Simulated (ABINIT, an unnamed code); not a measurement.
# SnS2 (Berndtite-2T): changed settings of a GW run in ABINIT

What do changed inputs do to GW on SnS2 (Berndtite-2T)?

Calculated with ABINIT 10.8.3; PBE and many-body steps on it, plane waves.

The database entry behind the starting cell differs from later determinations by our own check (c about 0.5 % short), so it need not match the best structure at ambient conditions.

## 1. The starting structure

It takes space group P-3m1 (No. 164, trigonal). Conventional cell: a = 3.639 Å, b = 3.639 Å, c = 5.868 Å, α = 90.00°, β = 90.00°, γ = 120.00°. Nearest to Sn lie 6 S at 2.56 Å. Nearest to S lie 3 Sn at 2.56 Å. Farther neighbours and most contacts between anions are not listed.

The cell and positions come from the Crystallography Open Database and are kept as given unless a step says otherwise.

## 2. Screening, 3×3×4 mesh, 193 bands, screening to 176.9 eV

This step: ABINIT 10.8.3; RPA screening on PBE, plane waves, norm-conserving pseudopotentials.

The RPA dielectric matrix is built and inverted for each q.

run.abi reads:

```
acell 3*1.0 Angstrom
rprim 
  3.639000000016 -0.000000000004 0.000000000000
  -1.819500000005 3.151466444388 0.000000000000
  0.000000000000 0.000000000000 5.868000000000
ntypat 2
znucl 50 16
natom 3
typat 1 2 2
xred 
  0.000000000000 0.000000000000 0.000000000000
  0.333333333333 0.666666666667 0.250000000000
  0.666666666667 0.333333333333 0.750000000000
pp_dirpath "pseudos"
pseudos "Sn.upf, S.upf"
ecut 38
ngkpt 3 3 4
nshiftk 1
shiftk 0 0 0
kptopt 1
chksymbreak 0
istwfk *1
occopt 1
irdwfk 1
optdriver 3
nband 193
ecuteps 6.5
inclvkb 2
awtr 1
symchi 1
indata_prefix "in"
outdata_prefix "out"
tmpdata_prefix "tmp"
```

Launch:

```bash
OMP_NUM_THREADS=1 mpirun -n 8 abinit run.abi > log
```

The log of the run:

```text
.Version 10.8.3 of ABINIT. v10.8.2 released Aug 2026.

 Symmetries : space group P-3 m 1 (#164); Bravais hP (primitive hexag.)
[... echo of the input left out ...]
== DATASET  1 ==================================================================
-   mpi_nproc: 8, omp_nthreads: 1 (-1 if OMP is not activated)

--- !DatasetInfo
iteration_state: {dtset: 1, }
dimensions: {natom: 3, nkpt: 10, mband: 193, nsppol: 1, nspinor: 1, nspden: 1, mpw: 5155, }
cutoff_energies: {ecut:  38.0, pawecutdg:  -1.0, }
electrons: {nelect:   3.40000000E+01, charge:   0.00000000E+00, occopt:   1.00000000E+00, tsmear:   1.00000000E-02, }

 SCREENING: Calculation of the susceptibility and dielectric matrices

 Based on a program developped by R.W. Godby, V. Olevano, G. Onida, and L. Reining.
 Incorporated in ABINIT by V. Olevano, G.-M. Rignanese, and M. Torrent.
.Using double precision arithmetic ; gwpc =  8

[... cell and pseudopotentials left out ...]
--------------------------------------------------------------------------------

 ==== K-mesh for the wavefunctions ====
 Number of points in the irreducible wedge :    10
[... list of points left out ...]
 Together with 12 symmetry operations and time-reversal symmetry
 yields    36 points in the full Brillouin Zone.

 ==== Q-mesh for the screening function ====
 Number of points in the irreducible wedge :    10
[... list of points left out ...]
 Together with 12 symmetry operations and time-reversal symmetry
 yields    36 points in the full Brillouin Zone.

 setmesh: FFT mesh size selected  =    24x   24x   45
          total number of points  =        25920

 vcoul_init : cutoff-mode = AUXILIARY_FUNCTION
 q-points for optical limit:   1
     1)      0.000010    0.000020    0.000030

- screening: taking advantage of time-reversal symmetry
- Maximum band index for partially occupied states nbvw = 17
- Remaining bands to be divided among processors   nbcw = 176
- Number of bands treated by each node ~22

 Number of electrons calculated from density =   34.0000; Expected =   34.0000
 average of density, n =  0.074868
 r_s =    1.4719
 omega_plasma =   26.3939 [eV]

 calculating chi0 at frequencies [eV] :
  1    0.000000E+00    0.000000E+00
  2    0.000000E+00    2.639395E+01

--------------------------------------------------------------------------------
  q-point number  1        q = ( 0.000000, 0.000000, 0.000000) [r.l.u.]
--------------------------------------------------------------------------------
[... chi0 elements left out ...]
 For q-point:  0.000010 0.000020 0.000030
  dielectric constant =  10.8508
  dielectric constant without local fields =  12.6274

  Average fulfillment of the sum rule on Im[epsilon] for q-point    1 :     74.98  [%]
[... wings left out ...]
  q-point number  2        q = ( 0.333333, 0.000000, 0.000000) [r.l.u.]
--------------------------------------------------------------------------------
[... chi0 elements left out ...]
  Average fulfillment of the sum rule on Im[epsilon] for q-point    2 :     78.67  [%]

 [... 8 further q-points ...]
```

Wall time 74 s (8 MPI ranks of Arm Neoverse V1, shared host); peak memory 2.2 GiB.

Numbers from this step:

* ε∞ with local fields, on this mesh, along the program's q direction: 10.85
* the same without local fields: 12.63
* plasma frequency: 26.39 eV
* plane waves in the screening matrix: 373

Local fields lower ε∞ by 14 %. On a Γ-centred mesh this coarse the value itself is usually too large, while a short band sum pulls it down.

## 3. Base

The self-energy is evaluated for the states that the input lists, and the levels follow from it, in one-shot runs by the linearised quasiparticle equation.

This step: G0W0 on PBE, plane waves, norm-conserving pseudopotentials.

run.abi, as its differences from that of step 2:

```diff
@@ -24,8 +24,17 @@
 irdwfk 1
-optdriver 3
+optdriver 4
 nband 193
+gwcalctyp 0
+ecutsigx 38
+symsigma 1
+nkptgw 2
+kptgw 
+  0.0000000000 0.0000000000 0.0000000000
+  -0.3333333333 0.0000000000 0.2500000000
+bdgw 
+  15 19
+  16 19
 ecuteps 6.5
-inclvkb 2
-awtr 1
-symchi 1
+irdscr 1
+ppmodel 1
 indata_prefix "in"
```

The log of the run:

```text
.Version 10.8.3 of ABINIT. v10.8.2 released Aug 2026.

 Symmetries : space group P-3 m 1 (#164); Bravais hP (primitive hexag.)
[... echo of the input left out ...]
== DATASET  1 ==================================================================
-   mpi_nproc: 8, omp_nthreads: 1 (-1 if OMP is not activated)

--- !DatasetInfo
iteration_state: {dtset: 1, }
dimensions: {natom: 3, nkpt: 10, mband: 193, nsppol: 1, nspinor: 1, nspden: 1, mpw: 5155, }
cutoff_energies: {ecut:  38.0, pawecutdg:  -1.0, }
electrons: {nelect:   3.40000000E+01, charge:   0.00000000E+00, occopt:   1.00000000E+00, tsmear:   1.00000000E-02, }

 SIGMA: Calculation of the GW corrections

 Based on a program developped by R.W. Godby, V. Olevano, G. Onida, and L. Reining.
 Incorporated in ABINIT by V. Olevano, G.-M. Rignanese, and M. Torrent.
.Using double precision arithmetic ; gwpc =  8

[... cell and pseudopotentials left out ...]
--------------------------------------------------------------------------------

 ==== K-mesh for the wavefunctions ====
 Number of points in the irreducible wedge :    10
[... list of points left out ...]
 Together with 12 symmetry operations and time-reversal symmetry
 yields    36 points in the full Brillouin Zone.

 ==== Q-mesh for screening function ====
 Number of points in the irreducible wedge :    10
[... list of points left out ...]
 Together with 12 symmetry operations and time-reversal symmetry
 yields    36 points in the full Brillouin Zone.

 vcoul_init : cutoff-mode = AUXILIARY_FUNCTION
 q-points for optical limit:   1
     1)      0.000010    0.000020    0.000030
 setmesh: FFT mesh size selected  =    36x   36x   64
          total number of points  =        82944

 Number of electrons calculated from density =   34.0000; Expected =   34.0000
 average of density, n =  0.074868
 r_s =    1.4719
 omega_plasma =   26.3939 [eV]

 === KS Band Gaps ===
  >>>> For spin  1
   Minimum direct gap =   1.9668 [eV], located at k-point      :   0.0000  0.0000  0.0000
   Fundamental gap    =   1.7326 [eV], Top of valence bands at :   0.0000  0.0000  0.0000
                                       Bottom of conduction at :  -0.3333  0.0000  0.2500
 SIGMA fundamental parameters:
 PLASMON POLE MODEL  1
 number of plane-waves for SigmaX                 5155
 number of plane-waves for SigmaC and W            373
 number of plane-waves for wavefunctions          5155
 number of bands                                   193
 number of independent spin polarizations            1
 number of spinorial components                      1
 number of k-points in IBZ                          10
 number of q-points in IBZ                          10
 number of symmetry operations                      12
 number of k-points in BZ                           36
 number of q-points in BZ                           36
 number of frequencies for dSigma/dE                 9
 frequency step for dSigma/dE [eV]                0.25
 number of omega for Sigma on real axis              0
 max omega for Sigma on real axis  [eV]           0.00
 zcut for avoiding poles [eV]                     0.10

 EPSILON^-1 parameters (SCR file):
 dimension of the eps^-1 matrix on file            373
 dimension of the eps^-1 matrix used               373
 number of plane-waves for wavefunctions          5155
 number of bands                                   193
 number of q-points in IBZ                          10
 number of frequencies                               2
 number of real frequencies                          1
 number of imag frequencies                          1

 matrix elements of self-energy operator (all in [eV])

 Perturbative Calculation

--- !SelfEnergy_ee
iteration_state: {dtset: 1, }
kpoint     : [   0.000,    0.000,    0.000, ]
spin       : 1
KS_gap     :    1.967
QP_gap     :    2.990
Delta_QP_KS:    1.023
data: !SigmaeeData |
     Band     E0 <VxcDFT>   SigX SigC(E0)      Z dSigC/dE  Sig(E)    E-E0       E
       15   4.476 -13.684 -16.146   1.769   0.775  -0.290 -14.222  -0.538   3.938
       16   4.476 -13.684 -16.146   1.769   0.775  -0.290 -14.222  -0.538   3.938
       17   4.862 -13.525 -15.648   1.427   0.780  -0.282 -14.068  -0.543   4.319
       18   6.828 -13.105  -9.127  -3.382   0.804  -0.243 -12.625   0.480   7.308
       19   8.516 -10.945  -6.271  -4.123   0.814  -0.228 -10.497   0.448   8.964

--- !SelfEnergy_ee
iteration_state: {dtset: 1, }
kpoint     : [  -0.333,    0.000,    0.250, ]
spin       : 1
KS_gap     :    2.150
QP_gap     :    3.179
Delta_QP_KS:    1.029
data: !SigmaeeData |
     Band     E0 <VxcDFT>   SigX SigC(E0)      Z dSigC/dE  Sig(E)    E-E0       E
       16   4.028 -13.011 -15.554   1.775   0.779  -0.283 -13.609  -0.599   3.429
       17   4.444 -13.515 -15.948   1.719   0.776  -0.288 -14.069  -0.555   3.889
       18   6.594 -12.705  -8.907  -3.207   0.803  -0.245 -12.230   0.475   7.069
       19   9.768 -11.195  -6.414  -4.215   0.807  -0.239 -10.738   0.457  10.225

== END DATASET(S) ==============================================================
================================================================================

 -outvars: echo values of variables after computation  --------
           etotal      0.0000000000E+00
            nband         193
             nkpt          10
          spgroup         164
 [... the other variables as echoed above ...]

 Calculation completed.
```

Elapsed: 27 s, on 8 MPI ranks; peak memory 2.2 GiB; 3.7 min of CPU time.

This step gave:

- G0W0 gap on the points computed: 2.75 eV
- starting gap on the mesh: 1.733 eV
- k of the valence top: 0, 0, 0
- k of the conduction bottom: -0.3333, 0, 0.25
- Z at the valence top: 0.78
- Z at the conduction bottom: 0.803
- least direct G0W0 gap on the computed points: 2.989 eV

The gap on the mesh goes from 1.73 eV to 2.75 eV, a correction of +1.02 eV.

## 4. Smaller part of the screening matrix

run.abi, as its differences from that of step 3:

```diff
@@ -36,3 +36,3 @@
   16 19
-ecuteps 6.5
+ecuteps 3.2
 irdscr 1
```

The log of the run:

```text
.Version 10.8.3 of ABINIT. v10.8.2 released Aug 2026.

 Symmetries : space group P-3 m 1 (#164); Bravais hP (primitive hexag.)
[... echo of the input left out ...]
== DATASET  1 ==================================================================
-   mpi_nproc: 8, omp_nthreads: 1 (-1 if OMP is not activated)

--- !DatasetInfo
iteration_state: {dtset: 1, }
dimensions: {natom: 3, nkpt: 10, mband: 193, nsppol: 1, nspinor: 1, nspden: 1, mpw: 5155, }
cutoff_energies: {ecut:  38.0, pawecutdg:  -1.0, }
electrons: {nelect:   3.40000000E+01, charge:   0.00000000E+00, occopt:   1.00000000E+00, tsmear:   1.00000000E-02, }

 SIGMA: Calculation of the GW corrections

 Based on a program developped by R.W. Godby, V. Olevano, G. Onida, and L. Reining.
 Incorporated in ABINIT by V. Olevano, G.-M. Rignanese, and M. Torrent.
.Using double precision arithmetic ; gwpc =  8

[... cell and pseudopotentials left out ...]
--------------------------------------------------------------------------------

 ==== K-mesh for the wavefunctions ====
 Number of points in the irreducible wedge :    10
[... list of points left out ...]
 Together with 12 symmetry operations and time-reversal symmetry
 yields    36 points in the full Brillouin Zone.

 ==== Q-mesh for screening function ====
 Number of points in the irreducible wedge :    10
[... list of points left out ...]
 Together with 12 symmetry operations and time-reversal symmetry
 yields    36 points in the full Brillouin Zone.

 vcoul_init : cutoff-mode = AUXILIARY_FUNCTION
 q-points for optical limit:   1
     1)      0.000010    0.000020    0.000030
 setmesh: FFT mesh size selected  =    36x   36x   64
          total number of points  =        82944

 Number of electrons calculated from density =   34.0000; Expected =   34.0000
[...]
number of omega for Sigma on real axis              0
 max omega for Sigma on real axis  [eV]           0.00
 zcut for avoiding poles [eV]                     0.10

 EPSILON^-1 parameters (SCR file):
 dimension of the eps^-1 matrix on file            373
 dimension of the eps^-1 matrix used               135
 number of plane-waves for wavefunctions          5155
 number of bands                                   193
 number of q-points in IBZ                          10
 number of frequencies                               2
 number of real frequencies                          1
 number of imag frequencies                          1

 matrix elements of self-energy operator (all in [eV])

 Perturbative Calculation

--- !SelfEnergy_ee
iteration_state: {dtset: 1, }
kpoint     : [   0.000,    0.000,    0.000, ]
spin       : 1
KS_gap     :    1.967
QP_gap     :    2.948
Delta_QP_KS:    0.981
data: !SigmaeeData |
     Band     E0 <VxcDFT>   SigX SigC(E0)      Z dSigC/dE  Sig(E)    E-E0       E
       15   4.476 -13.684 -16.146   1.913   0.779  -0.283 -14.112  -0.428   4.047
       16   4.476 -13.684 -16.146   1.913   0.779  -0.283 -14.112  -0.428   4.047
       17   4.862 -13.525 -15.648   1.622   0.784  -0.276 -13.918  -0.393   4.469
[...]
--- !SelfEnergy_ee
iteration_state: {dtset: 1, }
kpoint     : [  -0.333,    0.000,    0.250, ]
spin       : 1
KS_gap     :    2.150
QP_gap     :    3.135
Delta_QP_KS:    0.985
data: !SigmaeeData |
     Band     E0 <VxcDFT>   SigX SigC(E0)      Z dSigC/dE  Sig(E)    E-E0       E
[...]
18   6.594 -12.705  -8.907  -3.124   0.806  -0.241 -12.161   0.543   7.138
       19   9.768 -11.195  -6.414  -4.159   0.809  -0.236 -10.692   0.504  10.272

== END DATASET(S) ==============================================================
================================================================================

 -outvars: echo values of variables after computation  --------
           etotal      0.0000000000E+00
            nband         193
             nkpt          10
          spgroup         164
 [... the other variables as echoed above ...]

 Calculation completed.
```

It took 7.4 s on 8 MPI ranks; peak memory 1.5 GiB.

Numbers from this step:

```yaml
g0w0_gap_on_the_points_computed: 2.669 eV
starting_gap_on_the_mesh: 1.733 eV
k_of_the_valence_top: 0, 0, 0
k_of_the_conduction_bottom: -0.3333, 0, 0.25
z_at_the_valence_top: 0.784
z_at_the_conduction_bottom: 0.806
least_direct_g0w0_gap_on_the_computed_points: 2.948 eV
```

## 5. Point off the mesh

run.abi, as its differences from that of step 4:

```diff
@@ -29,10 +29,8 @@
 symsigma 1
-nkptgw 2
+nkptgw 1
 kptgw 
-  0.0000000000 0.0000000000 0.0000000000
-  -0.3333333333 0.0000000000 0.2500000000
+  0.137 0.291 0
 bdgw 
-  15 19
-  16 19
-ecuteps 3.2
+  17 18
+ecuteps 6.5
 irdscr 1
```

The log of the run:

```text
.Version 10.8.3 of ABINIT. v10.8.2 released Aug 2026.

 Symmetries : space group P-3 m 1 (#164); Bravais hP (primitive hexag.)
================================================================================
 Values of the parameters that define the memory need of the present run
     intxc =       0    ionmov =       0      iscf =       7    lmnmax =       6
     lnmax =       6     mgfft =      64  mpssoang =       3    mqgrid =    3078
     natom =       3  nloc_mem =       1    nspden =       1   nspinor =       1
    nsppol =       1      nsym =      12    n1xccc =    2501    ntypat =       2
    occopt =       1   xclevel =       2
-    mband =         193        mffmem =           1         mkmem =           2
       mpw =        5155          nfft =      102400          nkpt =          10
================================================================================
  Rough estimation (10% accuracy) of disk space for files :
================================================================================

--------------------------------------------------------------------------------
------------- Echo of variables that govern the present computation ------------
--------------------------------------------------------------------------------
 -outvars: echo values of preprocessed input variables --------
            acell      1.8897261259E+00  1.8897261259E+00  1.8897261259E+00 Bohr

             bdgw          17      18
      chksymbreak           0
             ecut      3.80000000E+01 Hartree
          ecuteps      6.50000000E+00 Hartree
         ecutsigx      3.80000000E+01 Hartree
          ecutwfn      3.80000000E+01 Hartree
-          fftalg         312
           irdscr           1
           irdwfk           1

              ixc     -101130
[...]
- Sn Generated using ONCVPSP code by D. R. Hamann
- 50.00000  22.00000  171031                  znucl, zion, pspdat
12 -101130 2 -1 1628                          pspcod,pspxc,lmax,lloc,mmax
     nproj     2     2     2
  pspatm : epsatm=   27.31087254
         --- l  ekb(1:nproj) -->
[...]
pspatm: atomic psp has been read  and splines computed

- S Generated using ONCVPSP code by D. R. Hamann
- 16.00000   6.00000  220131                  znucl, zion, pspdat
12 -101130 2 -1 1148                          pspcod,pspxc,lmax,lloc,mmax
     nproj     2     2     2
  pspatm : epsatm=    9.04179067
         --- l  ekb(1:nproj) -->
[...]
1    3.022426    0.737017
             2   -5.033160   -1.531047
 pspatm: atomic psp has been read  and splines computed

   1.54341143E+03                                ecore*ucvol(ha*bohr**3)
--------------------------------------------------------------------------------

 ==== K-mesh for the wavefunctions ====
 Number of points in the irreducible wedge :    10
 Reduced coordinates and weights :

     1)     0.00000000E+00  0.00000000E+00  0.00000000E+00       0.02778
     2)     3.33333333E-01  0.00000000E+00  0.00000000E+00       0.16667
     3)     3.33333333E-01  3.33333333E-01  0.00000000E+00       0.05556
[...]
9)     3.33333333E-01  0.00000000E+00  5.00000000E-01       0.16667
    10)     3.33333333E-01  3.33333333E-01  5.00000000E-01       0.05556

 Together with 12 symmetry operations and time-reversal symmetry
 yields    36 points in the full Brillouin Zone.

--- !ERROR
message: |
    k-point [ 1.3700E-01,  2.9100E-01,  0.0000E+00]  not in the list of k points treated in the preparatory SCF run.
     Change kptgw, or shiftk of previous run.

--- !ERROR
message: |
    k-point [ 1.3700E-01,  2.9100E-01,  0.0000E+00]  not in the list of k points treated in the preparatory SCF run.
     Change kptgw, or shiftk of previous run.

--- from the log ---
k-point [ 1.3700E-01,  2.9100E-01,  0.0000E+00]  not in the list of k points treated in the preparatory SCF run.
     Change kptgw, or shiftk of previous run.
```

It took 2.2 s on 8 MPI ranks; peak memory 0.06 GiB.

The run stopped with an error after 2.2 s.

The program's words: k-point [ 1.3700E-01,  2.9100E-01,  0.0000E+00]  not in the list of k points treated in the preparatory SCF run. Change kptgw, or shiftk of previous run.

The fault put into this input: point off the mesh.

## 6. Side by side

Times are wall times on 8 MPI ranks of Arm Neoverse V1, shared host, good to a factor of about two. A run's time includes the screening step that it read.

```csv
run,mesh,bands,screening cutoff (eV),DFT gap (eV),gap on the mesh (eV),direct (eV),ε∞ used,time
base,3×3×4,193,176.9,1.733,2.750,2.989,10.85,1.7 min
smaller part of the screening matrix,3×3×4,193,87.1,1.733,2.669,2.948,10.85,82 s
```

## 7. What came out

```yaml
base: 2.750 eV
smaller_part_of_the_screening_matrix: 2.669 eV
known_limits: not at the basis limit; no spin-orbit coupling; coarse k mesh
```

**Reading.** Smaller part of the screening matrix: −0.081 eV against base (keys changed: ecuteps). Bands and cutoff are finite, so the gap is not at the basis limit. The miss can reach some tenths of an eV and take either sign; the mesh is an error of its own. In the G0W0 runs levels were corrected at 2 k points alone, so a gap called «on the mesh» is the least over those, and an edge elsewhere would be missed. A denser mesh or path gives a starting gap of 1.42 eV: the GW mesh misses a band edge, so its gaps are not the fundamental one. The 3×3×4 mesh is coarse for this cell, which bears on the long-range parts of exchange and screening. The many-body steps are scalar-relativistic: spin-orbit coupling is not in them.

[Paths, hosts, dates, memory and timing lines, banners, echoed tables and standing remarks are left out of the program output.]

[Logs are printed without paths, hosts, clocks, repeated set-up lines and the standing remarks that a program may print on its own settings, such as how far it seeks lower states.]

[Runs of the session that timed out or met a known fault of the program may be left out.]

[Hosts, paths, dates, database ids (printed as entryN), source tags and the programs' standing remarks are cut or masked in the printed files.]

[G0W0 gaps are taken among the corrected bands and points alone; a level outside them can change the order at an edge.]

[Where the unnamed code stands beside ABINIT at settings called matched, ABINIT's density can come from a denser mesh and the files from another edition; pairs whose starting gaps differed by over 0.03 eV were left out, so agreement reads better than it is.]
